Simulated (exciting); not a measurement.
**WOF4: the F K edge from the Bethe–Salpeter equation**

How far do the exchange and direct terms reshape the F K edge of WOF4?

Main program and level: exciting sodium; X-ray absorption, core-level Bethe-Salpeter equation, exchange and statically screened direct term, Tamm-Dancoff, all-electron LAPW+lo LDA.

This is a report of a sequence of runs, with most program output left out.

### Step 1. Set-up

It takes space group I4 (No. 79, tetragonal). Conventional cell: a = 6.526 Å, b = 6.526 Å, c = 3.945 Å, α = 90.00°, β = 90.00°, γ = 90.00°. W has 2 O at 1.73 to 2.21 Å and 4 F at 1.86 Å nearest. F has 1 W at 1.86 Å nearest. Nearest to O lie 2 W at 1.73 to 2.21 Å. Farther neighbours and most contacts between anions are not listed.

Structure file:

```cif
data_structure
_symmetry_space_group_name_H-M 'I4'
_symmetry_Int_Tables_number 79
_cell_length_a 6.5263
_cell_length_b 6.5263
_cell_length_c 3.9451
_cell_angle_alpha 90.000
_cell_angle_beta 90.000
_cell_angle_gamma 90.000
_cell_volume 168.03
loop_
_atom_site_label
_atom_site_type_symbol
_atom_site_symmetry_multiplicity
_atom_site_Wyckoff_symbol
_atom_site_fract_x
_atom_site_fract_y
_atom_site_fract_z
_atom_site_occupancy
W1 W 2 a 0.00000 0.00000 0.00142 1
F1 F 8 c 0.08473 0.26804 0.92425 1
O1 O 2 a 0.00000 0.00000 0.44066 1
```

Differences between curves are given as r.m.s. difference over r.m.s. height.

### Step 2. The self-consistent potential

The species files are the program's own, with muffin-tin radii set in the input.

Contents of input.xml:

```
<input>
  <title>WOF4</title>
  <structure speciespath="." autormt="false" epslat="1.0e-5">
    <crystal>
      <basevect>-6.1664571568 6.1664571568 3.7275609550</basevect>
      <basevect>6.1664571568 -6.1664571568 3.7275609550</basevect>
      <basevect>6.1664571568 6.1664571568 -3.7275609550</basevect>
    </crystal>
    <species speciesfile="W.xml" rmt="1.841">
      <atom coord="0.9985831700 0.9985831700 0.0000000000"/>
    </species>
    <species speciesfile="F.xml" rmt="1.568">
      <atom coord="0.8077064500 0.1604806800 0.8166953400"/>
      <atom coord="0.1604806800 0.3437853400 0.3527742300"/>
      <atom coord="0.9910111100 0.8077064500 0.6472257700"/>
      <atom coord="0.3437853400 0.9910111100 0.1833046600"/>
    </species>
    <species speciesfile="O.xml" rmt="1.335">
      <atom coord="0.5593402600 0.5593402600 0.0000000000"/>
    </species>
  </structure>
  <groundstate do="fromscratch" xctype="LDA_PW" ngridk="4 4 3" rgkmax="7" gmaxvr="14" nempty="8" swidth="0.001" maxscl="100" epsengy="1e-5"/>
</input>
```

Launch:

```bash
$ OMP_NUM_THREADS=1 mpirun -n 4 exciting
```

Wall time 10 min (4 MPI ranks of Arm Neoverse V2, shared host).

The mesh shows a gap of 4.49 eV. Core levels (Dirac, from the valence top):

| atom | level | energy (eV) |
| --- | --- | --- |
| F | 1s1/2 | -647.8 |

### Step 3. A richer basis for the empty states

Each species file gets more local orbitals, built from u and its energy derivative at 0.15 Ha and u at 0.9 Ha.

input.xml is that of step 2.

Contents of SPECIES.xml, added lines:

```
<lo l="L">  <!-- L = 0, 1, 2, and 3 from Cs on -->
  <wf matchingOrder="0" trialEnergy="0.1500" searchE="false"/>
  <wf matchingOrder="1" trialEnergy="0.1500" searchE="false"/>
  <wf matchingOrder="0" trialEnergy="0.9000" searchE="false"/>
</lo>
```

Launch:

```bash
$ OMP_NUM_THREADS=1 mpirun -n 4 exciting
```

Elapsed: 12 min, on 4 MPI ranks.

The run was cut off at its time limit.

### Step 4. Screening, kernels and BSE for F atom 2

The absorber has 1 W at 1.86 Å (terminal, site symmetry 1).

input.xml: that of step 3 with these lines changed.

```diff
@@ -21,3 +21,20 @@
   </structure>
-  <groundstate do="fromscratch" xctype="LDA_PW" ngridk="4 4 3" rgkmax="7" gmaxvr="14" nempty="8" swidth="0.001" maxscl="100" epsengy="1e-5"/>
+  <groundstate do="skip" xctype="LDA_PW" ngridk="4 4 3" rgkmax="7" gmaxvr="14" nempty="8" swidth="0.001" maxscl="100" epsengy="1e-5"/>
+  <xs xstype="BSE" ngridk="3 3 3" ngridq="3 3 3" vkloff="0.097 0.273 0.493" rgkmax="7" nempty="39" gqmax="3" lmaxapwwf="5" lmaxemat="2" broad="0.01654" tevout="true">
+    <energywindow intv="23.529 25.146" points="439"/>
+    <screening screentype="full" nempty="62"/>
+    <BSE xas="true" xasspecies="2" xasatom="1" xasedge="K" bsetype="singlet" nstlxas="1 35"/>
+    <qpointset>
+      <qpoint>0 0 0</qpoint>
+    </qpointset>
+    <plan>
+      <doonly task="xsgeneigvec"/>
+      <doonly task="writepmatxs"/>
+      <doonly task="scrgeneigvec"/>
+      <doonly task="scrwritepmat"/>
+      <doonly task="screen"/>
+      <doonly task="scrcoulint"/>
+      <doonly task="exccoulint"/>
+    </plan>
+  </xs>
 </input>
```

Contents of input.xml for the last start (plan only):

```
  <plan>
    <doonly task="bse"/>
  </plan>
```

Launch:

```bash
$ OMP_NUM_THREADS=1 mpirun -n 4 exciting
$ OMP_NUM_THREADS=4 exciting
```

It took 21 min on 4 MPI ranks.

Wall time by task: xsgeneigvec 32 s, writepmatxs 5.9 s, scrgeneigvec 30 s, scrwritepmat 6.3 s, screen 8.6 min, scrcoulint 6.6 min, exccoulint 4.2 min, bse 10 s.

The F K spectrum of F atom 2 (energy from the Kohn–Sham onset, core level to the lowest empty state found on the meshes used, 652.25 eV; the ground-state mesh sets it, and the shifted mesh has its lowest transition 0.01 eV above it; Im ε scaled to the maximum of the singlet run; cut below the end of the band set):

| E (eV) | isotropic | ε ⊥ c | ε ∥ c |
| --- | --- | --- | --- |
| -8.0 | 0.02 | 0.02 | 0.02 |
| -7.5 | 0.03 | 0.03 | 0.02 |
| -7.0 | 0.03 | 0.04 | 0.03 |
| -6.5 | 0.04 | 0.05 | 0.03 |
| -6.0 | 0.06 | 0.07 | 0.05 |
| -5.5 | 0.09 | 0.11 | 0.07 |
| -5.0 | 0.16 | 0.19 | 0.10 |
| -4.5 | 0.37 | 0.46 | 0.19 |
| -4.0 | 0.89 | 1.13 | 0.43 |
| -3.5 | 0.98 | 0.87 | 1.19 |
| -3.0 | 0.68 | 0.50 | 1.05 |
| -2.5 | 0.28 | 0.23 | 0.38 |
| -2.0 | 0.17 | 0.15 | 0.19 |
| -1.5 | 0.15 | 0.15 | 0.15 |
| -1.0 | 0.19 | 0.20 | 0.16 |
| -0.5 | 0.32 | 0.36 | 0.24 |
| 0.0 | 0.78 | 0.90 | 0.54 |
| 0.5 | 0.79 | 0.93 | 0.53 |
| 1.0 | 0.42 | 0.53 | 0.22 |
| 1.5 | 0.25 | 0.31 | 0.12 |
| 2.0 | 0.15 | 0.18 | 0.11 |
| 2.5 | 0.13 | 0.14 | 0.11 |
| 3.0 | 0.16 | 0.16 | 0.16 |
| 3.5 | 0.23 | 0.23 | 0.22 |
| 4.0 | 0.25 | 0.27 | 0.23 |
| 4.5 | 0.27 | 0.29 | 0.23 |
| 5.0 | 0.28 | 0.33 | 0.20 |
| 5.5 | 0.35 | 0.39 | 0.26 |
| 6.0 | 0.48 | 0.48 | 0.47 |
| 6.5 | 0.57 | 0.56 | 0.59 |
| 7.0 | 0.55 | 0.56 | 0.53 |
| 7.5 | 0.54 | 0.57 | 0.47 |
| 8.0 | 0.57 | 0.62 | 0.46 |
| 8.5 | 0.54 | 0.58 | 0.46 |
| 9.0 | 0.52 | 0.54 | 0.49 |
| 9.5 | 0.47 | 0.49 | 0.43 |
| 10.0 | 0.43 | 0.46 | 0.36 |
| 10.5 | 0.38 | 0.40 | 0.34 |
| 11.0 | 0.35 | 0.37 | 0.32 |
| 11.5 | 0.31 | 0.31 | 0.31 |
| 12.0 | 0.27 | 0.26 | 0.30 |
| 12.5 | 0.27 | 0.23 | 0.34 |
| 13.0 | 0.25 | 0.20 | 0.34 |
| 13.5 | 0.21 | 0.18 | 0.28 |
| 14.0 | 0.17 | 0.16 | 0.20 |
| 14.5 | 0.15 | 0.14 | 0.15 |
| 15.0 | 0.14 | 0.14 | 0.14 |
| 15.5 | 0.14 | 0.14 | 0.14 |
| 16.0 | 0.13 | 0.14 | 0.13 |
| 16.5 | 0.12 | 0.13 | 0.11 |
| 17.0 | 0.12 | 0.13 | 0.12 |
| 17.5 | 0.16 | 0.15 | 0.17 |
| 18.0 | 0.19 | 0.18 | 0.21 |
| 18.5 | 0.22 | 0.20 | 0.25 |
| 19.0 | 0.24 | 0.21 | 0.31 |
| 19.5 | 0.29 | 0.24 | 0.38 |
| 20.0 | 0.28 | 0.23 | 0.37 |
| 20.5 | 0.23 | 0.20 | 0.29 |
| 21.0 | 0.17 | 0.15 | 0.22 |
| 21.5 | 0.15 | 0.14 | 0.18 |
| 22.0 | 0.14 | 0.13 | 0.15 |
| 22.5 | 0.11 | 0.11 | 0.12 |
| 23.0 | 0.11 | 0.10 | 0.12 |
| 23.5 | 0.10 | 0.10 | 0.11 |
| 24.0 | 0.10 | 0.11 | 0.09 |
| 24.5 | 0.10 | 0.11 | 0.09 |
| 25.0 | 0.12 | 0.13 | 0.10 |

Maxima (height): -3.4 eV (1.00), 0.2 eV (1.00), 6.7 eV (0.59), 8.1 eV (0.57) and 19.7 eV (0.30).

The Hamiltonian has 1890 rows. The lowest groups of eigenvalues and the brightest ones, on the scale above (the program counts from the shifted mesh's onset, 0.01 eV higher). Core spinors bring spin-forbidden partners, so dark means forbidden by spin or by symmetry, and the shifted mesh splits states that symmetry would keep together:

| energy (eV) | states within 10 meV | relative strength |
| --- | --- | --- |
| -3.959 | 1 | dark |
| -3.931 | 1 | 0.74 |
| -3.315 | 1 | dark |
| -3.286 | 1 | 0.79 |
| -2.550 | 2 | 0.0021 |
| -1.415 | 2 | dark |
| 0.246 | 1 | 1.00 |
| 1.142 | 2 | 0.17 |
| 5.531 | 2 | 0.075 |
| 5.959 | 2 | 0.079 |
| 6.220 | 2 | 0.100 |

### Step 5. Independent particles

input.xml: that of step 4 with these lines changed.

```diff
@@ -25,3 +25,3 @@
     <screening screentype="full" nempty="62"/>
-    <BSE xas="true" xasspecies="2" xasatom="1" xasedge="K" bsetype="singlet" nstlxas="1 35"/>
+    <BSE xas="true" xasspecies="2" xasatom="1" xasedge="K" bsetype="IP" nstlxas="1 35"/>
     <qpointset>
@@ -30,9 +30,3 @@
     <plan>
-      <doonly task="xsgeneigvec"/>
-      <doonly task="writepmatxs"/>
-      <doonly task="scrgeneigvec"/>
-      <doonly task="scrwritepmat"/>
-      <doonly task="screen"/>
-      <doonly task="scrcoulint"/>
-      <doonly task="exccoulint"/>
+      <doonly task="bse"/>
     </plan>
```

Launch:

```bash
$ OMP_NUM_THREADS=4 exciting
```

The job ended after 3 s (4 threads).

Maxima (height): 0.2 eV (0.93), 4.9 eV (0.64), 12.4 eV (0.60), 14.5 eV (0.45) and 21.6 eV (0.38). The spectrum differs from the singlet run by 68 % r.m.s. Moving the earlier curve by +4.1 eV leaves 33 %. The highest maximum lies at 0.2 eV (0.93), against -3.4 eV (1.00).

### Step 6. Exchange alone

input.xml: that of step 5 with these lines changed.

```diff
@@ -25,3 +25,3 @@
     <screening screentype="full" nempty="62"/>
-    <BSE xas="true" xasspecies="2" xasatom="1" xasedge="K" bsetype="IP" nstlxas="1 35"/>
+    <BSE xas="true" xasspecies="2" xasatom="1" xasedge="K" bsetype="RPA" nstlxas="1 35"/>
     <qpointset>
```

Launch:

```bash
$ OMP_NUM_THREADS=4 exciting
```

Wall time 10 s (4 threads).

Maxima (height): 0.2 eV (0.92), 4.9 eV (0.63), 12.5 eV (0.60), 14.5 eV (0.46) and 21.6 eV (0.38). The spectrum differs from the independent-particle run by 2 % r.m.s.

### Step 7. Direct term alone

input.xml: that of step 6 with these lines changed.

```diff
@@ -25,3 +25,3 @@
     <screening screentype="full" nempty="62"/>
-    <BSE xas="true" xasspecies="2" xasatom="1" xasedge="K" bsetype="RPA" nstlxas="1 35"/>
+    <BSE xas="true" xasspecies="2" xasatom="1" xasedge="K" bsetype="triplet" nstlxas="1 35"/>
     <qpointset>
```

Launch:

```bash
$ OMP_NUM_THREADS=4 exciting
```

Elapsed: 12 s, on 4 threads.

Maxima (height): -3.4 eV (1.01), 0.2 eV (1.02), 6.7 eV (0.59), 8.1 eV (0.56) and 19.7 eV (0.29). Against the singlet run the r.m.s. difference is 3 %. The highest maximum lies at 0.2 eV (1.02), against -3.4 eV (1.00).

### Step 8. The levels of theory side by side

| level | curve passes 0.15 (eV) | highest maximum (eV) | its height |
| --- | --- | --- | --- |
| IP | -0.9 | 0.2 | 0.93 |
| RPA | -0.9 | 0.2 | 0.92 |
| direct only | -5.1 | 0.2 | 1.02 |
| singlet | -5.0 | -3.4 | 1.00 |

| E (eV) | IP | RPA | direct only | singlet |
| --- | --- | --- | --- | --- |
| -8.0 | 0.01 | 0.01 | 0.02 | 0.02 |
| -7.0 | 0.01 | 0.01 | 0.03 | 0.03 |
| -6.0 | 0.01 | 0.01 | 0.06 | 0.06 |
| -5.0 | 0.01 | 0.01 | 0.17 | 0.16 |
| -4.0 | 0.02 | 0.02 | 0.92 | 0.89 |
| -3.0 | 0.03 | 0.03 | 0.65 | 0.68 |
| -2.0 | 0.05 | 0.05 | 0.17 | 0.17 |
| -1.0 | 0.14 | 0.13 | 0.19 | 0.19 |
| 0.0 | 0.79 | 0.76 | 0.85 | 0.78 |
| 1.0 | 0.41 | 0.42 | 0.40 | 0.42 |
| 2.0 | 0.17 | 0.17 | 0.15 | 0.15 |
| 3.0 | 0.14 | 0.14 | 0.16 | 0.16 |
| 4.0 | 0.26 | 0.25 | 0.26 | 0.25 |
| 5.0 | 0.62 | 0.62 | 0.29 | 0.28 |
| 6.0 | 0.32 | 0.33 | 0.48 | 0.48 |
| 7.0 | 0.21 | 0.21 | 0.55 | 0.55 |
| 8.0 | 0.33 | 0.33 | 0.56 | 0.57 |
| 9.0 | 0.38 | 0.38 | 0.52 | 0.52 |
| 10.0 | 0.44 | 0.44 | 0.42 | 0.43 |
| 11.0 | 0.51 | 0.50 | 0.35 | 0.35 |
| 12.0 | 0.58 | 0.58 | 0.27 | 0.27 |
| 13.0 | 0.51 | 0.52 | 0.24 | 0.25 |
| 14.0 | 0.43 | 0.43 | 0.17 | 0.17 |
| 15.0 | 0.40 | 0.41 | 0.14 | 0.14 |
| 16.0 | 0.25 | 0.25 | 0.13 | 0.13 |
| 17.0 | 0.20 | 0.20 | 0.12 | 0.12 |
| 18.0 | 0.14 | 0.14 | 0.19 | 0.19 |
| 19.0 | 0.19 | 0.19 | 0.24 | 0.24 |
| 20.0 | 0.24 | 0.24 | 0.28 | 0.28 |
| 21.0 | 0.32 | 0.32 | 0.17 | 0.17 |
| 22.0 | 0.37 | 0.37 | 0.14 | 0.14 |
| 23.0 | 0.30 | 0.30 | 0.11 | 0.11 |
| 24.0 | 0.20 | 0.20 | 0.10 | 0.10 |
| 25.0 | 0.16 | 0.17 | 0.12 | 0.12 |

### Step 9. Summary of results

| Property | Result |
| --- | --- |
| absorber and edge | F K, atom 2 |
| surroundings | 1 W at 1.86 Å (terminal, site symmetry 1) |
| first bright state | -3.93 eV from the Kohn–Sham onset, on this mesh |
| highest maximum | -3.4 eV |
| cost of the BSE run | 21 min on 4 MPI ranks of Arm Neoverse V2, shared host; the last task ran on as many threads |

What this shows: Is a core exciton bound? Yes on this mesh: the first bright state (over 5 % of the brightest) lies at -3.93 eV from the Kohn–Sham onset. Exchange alone changes the independent-particle spectrum by 2.0 % r.m.s. Leaving exchange out of the full kernel changes the spectrum by 3 % r.m.s. A mesh of 27 points doesn't converge binding energies, and fine structure above the first lines is partly noise of the mesh. Exchange and the short-range direct term aren't converged in the kernel cutoff. The zero comes from the unshifted 4×4×3 ground-state mesh; it is exact only where the band minimum lies on that mesh. The Kohn–Sham onset, 652 eV, is no photon energy: the scale needs a rigid shift. No quasiparticle correction widens the gap or stretches the bands. Vibrations and energy-dependent lifetimes are left out. The structure is a Materials Project entry, computed there, and may be a hypothetical form.

[Logs are printed without paths, hosts, clocks, repeated set-up lines and the standing remarks that a program may print on its own settings, such as how far it seeks lower states.]

[Hosts, paths, dates, database ids (printed as entryN), source tags and the programs' standing remarks are cut or masked in the printed files.]
